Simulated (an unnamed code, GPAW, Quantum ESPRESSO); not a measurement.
# Monolayer H-NiS2: surface electronic structure, part 4 of 7

Wanted: the bands by layer, the work function or ionisation potential, and valence spectra of monolayer H-NiS2.

unnamed code, Quantum ESPRESSO 7.5 and GPAW 26.7.0; DFT, PBEsol, plane-wave PAW, default files, scalar-relativistic (the session's first sound run).

So far, work function, upper face (eV): step 3 (relaxing the atoms) 3.96; step 4 (bands by layer) 3.96.

## (5) Quantum ESPRESSO: self-consistent run

This step: DFT, PBEsol, plane waves, ultrasoft GBRV pseudopotentials, scalar-relativistic (Quantum ESPRESSO 7.5).

The main run's cell is run in Quantum ESPRESSO, with other potentials, to see which digits hang on the program.

The input, scf.in:

```
&control
  calculation = 'scf'
  prefix = 'pes'
  outdir = './tmp'
  pseudo_dir = './pp'
  tprnfor = .true.
/
&system
  ibrav = 0
  nat = 3
  ntyp = 2
  ecutwfc = 40.0
  ecutrho = 200.0
  occupations = 'smearing'
  nbnd = 24
  smearing = 'fd'
  degauss = 0.00367
  nspin = 2
  starting_magnetization(2) = 0.056
/
&electrons
  conv_thr = 3e-09
  mixing_beta = 0.3
  electron_maxstep = 120
  mixing_mode = 'local-TF'
/
ATOMIC_SPECIES
S 32.0600 s_pbesol_v1.4.uspp.F.UPF
Ni 58.6934 ni_pbesol_v1.4.uspp.F.UPF
CELL_PARAMETERS angstrom
 3.417458753 -0.000000000 0.000000000
 -1.708729377 2.959606096 0.000000000
 0.000000000 0.000000000 17.143441105
ATOMIC_POSITIONS crystal
S 0.666666667 0.333333333 0.562997675
Ni 0.333333333 0.666666667 0.500000000
S 0.666666667 0.333333333 0.437002325
K_POINTS automatic
12 12 1 0 0 0
```

Run with:

```console
$ OMP_NUM_THREADS=1 mpirun -n 8 pw.x -nk 8 -in scf.in > scf.out
```

Output:

```text
Program PWSCF v.7.5 starts

     This program is part of the open-source Quantum ESPRESSO suite
     for quantum simulation of materials; please cite
         "P. Giannozzi et al., J. Phys.:Condens. Matter 21 395502 (2009);
         "P. Giannozzi et al., J. Phys.:Condens. Matter 29 465901 (2017);
         "P. Giannozzi et al., J. Chem. Phys. 152 154105 (2020);
          URL
     in publications or presentations arising from this work. More details at

     Parallel version (MPI & OpenMP), running on       8 processor cores
     Number of MPI processes:                 8
     Threads/MPI process:                     1

     MPI processes distributed on     1 nodes
     250281 MiB available memory on the printing compute node when the environment starts

     Current dimensions of program PWSCF are:
     Max number of different atomic species (ntypx) = 10
     Max number of k-points (npk) =  40000
     Max angular momentum in pseudopotentials (lmaxx) =  4
     Message from routine setup:
     using ibrav=0 with symmetry is DISCOURAGED, use correct ibrav instead

     K-points division:     npool     =       8
     Subspace diagonalization in iterative solution of the eigenvalue problem:
     a serial algorithm will be used

     G-vector sticks info
     --------------------
     sticks:   dense  smooth     PW     G-vecs:    dense   smooth      PW
     Sum         583     451    139                56035    39893    6677

     Using Slab Decomposition

     bravais-lattice index     =            0
     lattice parameter (alat)  =       6.4581  a.u.
     unit-cell volume          =    1170.1238 (a.u.)^3
     number of atoms/cell      =            3
     number of atomic types    =            2
     number of electrons       =        30.00
     number of Kohn-Sham states=           24
     kinetic-energy cutoff     =      40.0000  Ry
     charge density cutoff     =     200.0000  Ry
     scf convergence threshold =      3.0E-09
     mixing beta               =       0.3000
     number of iterations used =            8  local-TF  mixing
     Exchange-correlation= SLA  PW   PSX  PSC
                           (   1   4  10   8   0   0   0)

     celldm(1)=   6.458061  celldm(2)=   0.000000  celldm(3)=   0.000000
     celldm(4)=   0.000000  celldm(5)=   0.000000  celldm(6)=   0.000000

     crystal axes: (cart. coord. in units of alat)
               a(1) = (   1.000000  -0.000000   0.000000 )
               a(2) = (  -0.500000   0.866025   0.000000 )
               a(3) = (   0.000000   0.000000   5.016430 )

     reciprocal axes: (cart. coord. in units 2 pi/alat)
               b(1) = (  1.000000  0.577350 -0.000000 )
               b(2) = (  0.000000  1.154701 -0.000000 )
               b(3) = ( -0.000000 -0.000000  0.199345 )

     PseudoPot. # 1 for S  read from file:
     ./pp/s_pbesol_v1.4.uspp.F.UPF
     Pseudo is Ultrasoft + core correction, Zval =  6.0
     Generated by new atomic code, or converted to UPF format
     Using radial grid of  907 points,  6 beta functions with:
                l(1) =   0
                l(2) =   0
                l(3) =   1
                l(4) =   1
                l(5) =   2
                l(6) =   2
     Q(r) pseudized with  8 coefficients,  rinner =    1.300   1.300   1.300
                                                       1.300   1.300

     PseudoPot. # 2 for Ni read from file:
     ./pp/ni_pbesol_v1.4.uspp.F.UPF
     Pseudo is Ultrasoft + core correction, Zval = 18.0
     Generated by new atomic code, or converted to UPF format
     Using radial grid of  865 points,  6 beta functions with:
                l(1) =   0
                l(2) =   0
                l(3) =   1
                l(4) =   1
                l(5) =   2
                l(6) =   2
     Q(r) pseudized with 10 coefficients,  rinner =    0.980   0.980   0.980
                                                       0.980   0.980

     atomic species   valence    mass     pseudopotential
     S                 6.00    32.06000     S ( 1.00)
     Ni               18.00    58.69340     Ni( 1.00)

     Starting magnetic structure
     atomic species   magnetization
     S               0.000
     Ni              0.056

     12 Sym. Ops. (no inversion) found

   Cartesian axes

     site n.     atom                  positions (alat units)
         1        S      tau(   1) = (   0.5000000   0.2886751   2.8242382  )
         2        Ni     tau(   2) = (  -0.0000000   0.5773503   2.5082148  )
         3        S      tau(   3) = (   0.5000000   0.2886751   2.1921914  )

     number of k points=    19  Fermi-Dirac smearing, width (Ry)=  0.0037
                       cart. coord. in units 2pi/alat
        k(    1) = (   0.0000000   0.0000000   0.0000000), wk =   0.0069444
        k(    2) = (   0.0000000   0.0962250   0.0000000), wk =   0.0416667
        k(    3) = (   0.0000000   0.1924501   0.0000000), wk =   0.0416667
        k(    4) = (   0.0000000   0.2886751   0.0000000), wk =   0.0416667
        k(    5) = (   0.0000000   0.3849002   0.0000000), wk =   0.0416667
        k(    6) = (   0.0000000   0.4811252   0.0000000), wk =   0.0416667
        k(    7) = (   0.0000000  -0.5773503   0.0000000), wk =   0.0208333
        k(    8) = (   0.0833333   0.1443376   0.0000000), wk =   0.0416667
        k(    9) = (   0.0833333   0.2405626   0.0000000), wk =   0.0833333
        k(   10) = (   0.0833333   0.3367877   0.0000000), wk =   0.0833333
        k(   11) = (   0.0833333   0.4330127   0.0000000), wk =   0.0833333
        k(   12) = (   0.0833333   0.5292377   0.0000000), wk =   0.0833333
        k(   13) = (   0.1666667   0.2886751   0.0000000), wk =   0.0416667
        k(   14) = (   0.1666667   0.3849002   0.0000000), wk =   0.0833333
        k(   15) = (   0.1666667   0.4811252   0.0000000), wk =   0.0833333
        k(   16) = (   0.1666667   0.5773503   0.0000000), wk =   0.0416667
        k(   17) = (   0.2500000   0.4330127   0.0000000), wk =   0.0416667
        k(   18) = (   0.2500000   0.5292377   0.0000000), wk =   0.0833333
        k(   19) = (   0.3333333   0.5773503   0.0000000), wk =   0.0138889

     Dense  grid:    56035 G-vectors     FFT dimensions: (  30,  30, 150)

     Smooth grid:    39893 G-vectors     FFT dimensions: (  25,  25, 135)

     Check: negative core charge=   -0.000004
     Generating pointlists ...
     new r_m :   0.2607 (alat units)  1.6837 (a.u.) for type    1
[...]
ethr =  2.03E-09,  avg # of iterations =  2.2

     negative rho (up, down):  4.406E-04 4.396E-04

     total energy              =    -391.12781307 Ry
     estimated scf accuracy    <       0.00000004 Ry

     total magnetization       =    -0.00 Bohr mag/cell
     absolute magnetization    =     0.00 Bohr mag/cell

     iteration # 17     ecut=    40.00 Ry     beta= 0.30
     Davidson diagonalization with overlap
     ethr =  1.33E-10,  avg # of iterations =  3.2

     negative rho (up, down):  4.356E-04 4.358E-04

     total energy              =    -391.12781310 Ry
     estimated scf accuracy    <       0.00000003 Ry

     total magnetization       =    -0.00 Bohr mag/cell
     absolute magnetization    =     0.00 Bohr mag/cell

     iteration # 18     ecut=    40.00 Ry     beta= 0.30
     Davidson diagonalization with overlap
     ethr =  9.06E-11,  avg # of iterations =  2.0

     negative rho (up, down):  4.360E-04 4.361E-04

     total energy              =    -391.12781312 Ry
     estimated scf accuracy    <       0.00000002 Ry

     total magnetization       =    -0.00 Bohr mag/cell
     absolute magnetization    =     0.00 Bohr mag/cell

     iteration # 19     ecut=    40.00 Ry     beta= 0.30
     Davidson diagonalization with overlap
     ethr =  5.59E-11,  avg # of iterations =  1.5

     negative rho (up, down):  4.342E-04 4.341E-04

     total energy              =    -391.12781311 Ry
     estimated scf accuracy    <       0.00000001 Ry

     total magnetization       =    -0.00 Bohr mag/cell
     absolute magnetization    =     0.00 Bohr mag/cell

     iteration # 20     ecut=    40.00 Ry     beta= 0.30
     Davidson diagonalization with overlap
     ethr =  3.61E-11,  avg # of iterations =  1.6

     negative rho (up, down):  4.320E-04 4.320E-04

     Magnetic moment per site  (integrated on atomic sphere of radius R)
     atom   1 (R=0.261)  charge=  3.3595  magn= -0.0000
     atom   2 (R=0.272)  charge= 16.2545  magn=  0.0000
     atom   3 (R=0.261)  charge=  3.3595  magn= -0.0000

     End of self-consistent calculation

 ------ SPIN UP ------------

          k = 0.0000 0.0000 0.0000 (  5045 PWs)   bands (ev):

  -103.7214 -64.6519 -64.1072 -64.1072 -17.3317 -13.0902  -6.9183  -5.4753
    -5.4753  -3.6897  -3.6897  -1.9194  -0.1272   0.0995   0.0995   0.2978
     0.2978   2.5318   3.2634   3.8920   4.3394   5.8379   6.4256   6.4256

          k = 0.0000 0.0962 0.0000 (  5051 PWs)   bands (ev):

  -103.7214 -64.6520 -64.1075 -64.1073 -17.2729 -13.0421  -6.8775  -5.6256
    -5.4456  -3.7492  -3.7482  -1.9658  -0.2495  -0.2026  -0.0655   0.1929
     0.3379   2.9835   3.3826   4.0151   4.4437   6.0171   6.2755   6.7393

          k = 0.0000 0.1925 0.0000 (  5021 PWs)   bands (ev):

  -103.7213 -64.6518 -64.1084 -64.1075 -17.1064 -12.9054  -6.8044  -5.9825
    -5.3604  -3.9303  -3.8989  -2.1208  -0.8526  -0.7405  -0.4702   0.3942
     0.4383   3.6434   3.8062   4.3614   4.7227   6.1931   6.4187   7.5627

          k = 0.0000 0.2887 0.0000 (  5021 PWs)   bands (ev):

  -103.7213 -64.6517 -64.1096 -64.1078 -16.8630 -12.7048  -6.9729  -6.1748
    -5.2342  -4.2364  -4.0887  -2.3806  -1.3588  -1.3452  -0.9534   0.5569
     0.8013   4.0224   4.2064   4.9062   5.1003   6.5652   6.8919   7.7537

          k = 0.0000 0.3849 0.0000 (  4981 PWs)   bands (ev):

  -103.7212 -64.6515 -64.1106 -64.1081 -16.5972 -12.4845  -7.4470  -6.0449
    -5.0923  -4.6207  -4.2628  -2.6261  -1.7688  -1.7527  -1.3903   0.6585
     1.2666   3.9209   4.6852   5.5802   5.6234   6.8275   6.8720   7.6784

          k = 0.0000 0.4811 0.0000 (  4976 PWs)   bands (ev):

  -103.7212 -64.6515 -64.1115 -64.1083 -16.3851 -12.3077  -7.8516  -5.8934
[...]
k = 0.0000-0.5774 0.0000 (  4974 PWs)   bands (ev):

[...]
k = 0.0833 0.1443 0.0000 (  5053 PWs)   bands (ev):

[...]
k = 0.0833 0.2406 0.0000 (  5032 PWs)   bands (ev):

[...]
k = 0.0833 0.3368 0.0000 (  5012 PWs)   bands (ev):

[...]
k = 0.0833 0.4330 0.0000 (  4987 PWs)   bands (ev):

[...]
k = 0.0833 0.5292 0.0000 (  4974 PWs)   bands (ev):

[...]
k = 0.1667 0.2887 0.0000 (  5011 PWs)   bands (ev):

[...]
k = 0.1667 0.3849 0.0000 (  4988 PWs)   bands (ev):

[...]
k = 0.1667 0.4811 0.0000 (  4975 PWs)   bands (ev):

[...]
k = 0.1667 0.5774 0.0000 (  4976 PWs)   bands (ev):

[...]
k = 0.2500 0.4330 0.0000 (  4967 PWs)   bands (ev):

[...]
------ SPIN DOWN ----------

[...]
k = 0.0000-0.5774 0.0000 (  4974 PWs)   bands (ev):

[...]
k = 0.0833 0.5292 0.0000 (  4974 PWs)   bands (ev):

[...]
k = 0.1667 0.2887 0.0000 (  5011 PWs)   bands (ev):

[...]
k = 0.1667 0.3849 0.0000 (  4988 PWs)   bands (ev):

[...]
k = 0.1667 0.4811 0.0000 (  4975 PWs)   bands (ev):

[...]
k = 0.1667 0.5774 0.0000 (  4976 PWs)   bands (ev):

[...]
k = 0.2500 0.4330 0.0000 (  4967 PWs)   bands (ev):

[...]
-5.7166  -5.2034  -4.0286  -2.8571  -2.4677  -2.2106  -1.4550   0.1167
     1.7736   4.9353   6.5098   6.6481   6.7154   7.0727   7.3925   7.8610

          k = 0.2500 0.5292 0.0000 (  4994 PWs)   bands (ev):

  -103.7211 -64.6514 -64.1111 -64.1096 -16.2058 -12.1480  -7.4210  -6.2366
    -5.6531  -5.3825  -3.9705  -2.8573  -2.6593  -2.4156  -1.4963   0.0400
     1.9360   5.0012   6.2322   6.8941   7.5585   7.7496   8.3252   8.4824

          k = 0.3333 0.5774 0.0000 (  4968 PWs)   bands (ev):

  -103.7211 -64.6514 -64.1108 -64.1100 -16.1663 -12.1126  -7.1455  -6.6577
    -5.6355  -5.4542  -3.8856  -2.8111  -2.7740  -2.5424  -1.4885  -0.0370
     1.9897   5.1923   5.8696   7.7206   8.1555   8.4050   8.4288   8.6261

     the Fermi energy is    -0.0272 ev

!    total energy              =    -391.12781311 Ry
     estimated scf accuracy    <          5.6E-10 Ry
     smearing contrib. (-TS)   =      -0.00081721 Ry
     internal energy E=F+TS    =    -391.12699590 Ry

     The total energy is F=E-TS. E is the sum of the following terms:
     one-electron contribution =   -1446.32672718 Ry
     hartree contribution      =     725.01047060 Ry
     xc contribution           =     -51.97064895 Ry
     ewald contribution        =     382.15990962 Ry

     total magnetization       =     0.00 Bohr mag/cell
     absolute magnetization    =     0.00 Bohr mag/cell

     convergence has been achieved in  20 iterations

     negative rho (up, down):  4.320E-04 4.320E-04

     Forces acting on atoms (cartesian axes, Ry/au):

     atom    1 type  1   force =     0.00000000    0.00000000    0.00165780
     atom    2 type  2   force =     0.00000000    0.00000000    0.00000000
     atom    3 type  1   force =     0.00000000    0.00000000   -0.00165780

     Total force =     0.002344     Total SCF correction =     0.000017

     XML data file, charge density, pseudopotentials, collected wavefunctions

     Called by init_run:

     Called by electrons:

     Called by c_bands:

     Called by *egterg:

     Called by h_psi:

     General routines

     Parallel routines

=------------------------------------------------------------------------------=
   JOB DONE.
=------------------------------------------------------------------------------=
```

This step gave:

- free energy: -5321.5650 eV
- Fermi energy: -0.02720 eV

## (6) Quantum ESPRESSO: planar potential

pp.x writes the bare plus Hartree potential and average.x takes its planar mean, whose flat part in the vacuum is the vacuum level.

The input, pp.in:

```
&inputpp
  prefix = 'pes'
  outdir = './tmp'
  filplot = 'v.dat'
  plot_num = 11
/
```

The input, average.in:

```
1
v.dat
1.0
400
3
3.779
```

Run with:

```console
$ OMP_NUM_THREADS=1 pp.x -in pp.in > pp.out
$ OMP_NUM_THREADS=1 average.x < average.in > average.out
```

Output:

```text
[banner, memory and clock lines left out]
Program POST-PROC v.7.5 starts

          URL

     ./tmp/pes.save/

     IMPORTANT: XC functional enforced from input :
     Exchange-correlation= PBESOL
                           (   1   4  10   8   0   0   0)
     Any further DFT definition will be discarded
     Please, verify this is what you really want

     G-vector sticks info

     Check: negative core charge=   -0.000004

     negative rho (up, down):  4.320E-04 4.320E-04

     Calling punch_plot, plot_num =  11
     Writing data to file  v.dat
     Message from routine chdens:
     namelist plot not found or invalid, exiting
```

From the Fermi level. Planar mean, electrostatic potential against z:

z (Å), planar mean, electrostatic potential (eV) and a bar from the least value:
```
      0.0        4.0 ##############################
      0.5        4.0 ##############################
      1.0        4.0 ##############################
      1.5        4.0 ##############################
      2.0        4.0 ##############################
      2.5        4.0 ##############################
      3.0        4.0 ##############################
      3.5        4.0 ##############################
      4.0        4.0 ##############################
      4.5        4.0 ##############################
      5.0        3.9 ##############################
      5.5        3.9 ##############################
      6.0        3.6 #############################
      6.5        2.1 ###########################
      7.0       -4.6 ################
      7.5      -12.8 ##
      8.0      -10.2 #######
      8.5      -14.2 
      9.0      -10.7 ######
      9.5      -12.7 ##
     10.0       -7.9 ##########
     10.5        1.1 #########################
     11.0        3.4 #############################
     11.5        3.8 ##############################
     12.0        3.9 ##############################
     12.5        4.0 ##############################
     13.0        4.0 ##############################
     13.5        4.0 ##############################
     14.0        4.0 ##############################
     14.5        4.0 ##############################
     15.0        4.0 ##############################
     15.5        4.0 ##############################
     16.0        4.0 ##############################
     16.5        4.0 ##############################
     17.0        4.0 ##############################
```

(Continued in part 5 of 7.)

[Logs are printed without paths, hosts, clocks, repeated set-up lines and the standing remarks that a program may print on its own settings, such as how far it seeks lower states.]

[Hosts, paths, dates, database ids (printed as entryN), source tags and the programs' standing remarks are cut or masked in the printed files.]

[Maps of the electrostatic potential energy from the unnamed code leave out the sawtooth potential of an applied field or a dipole correction, so their vacuum need not be flat; work functions include it.]
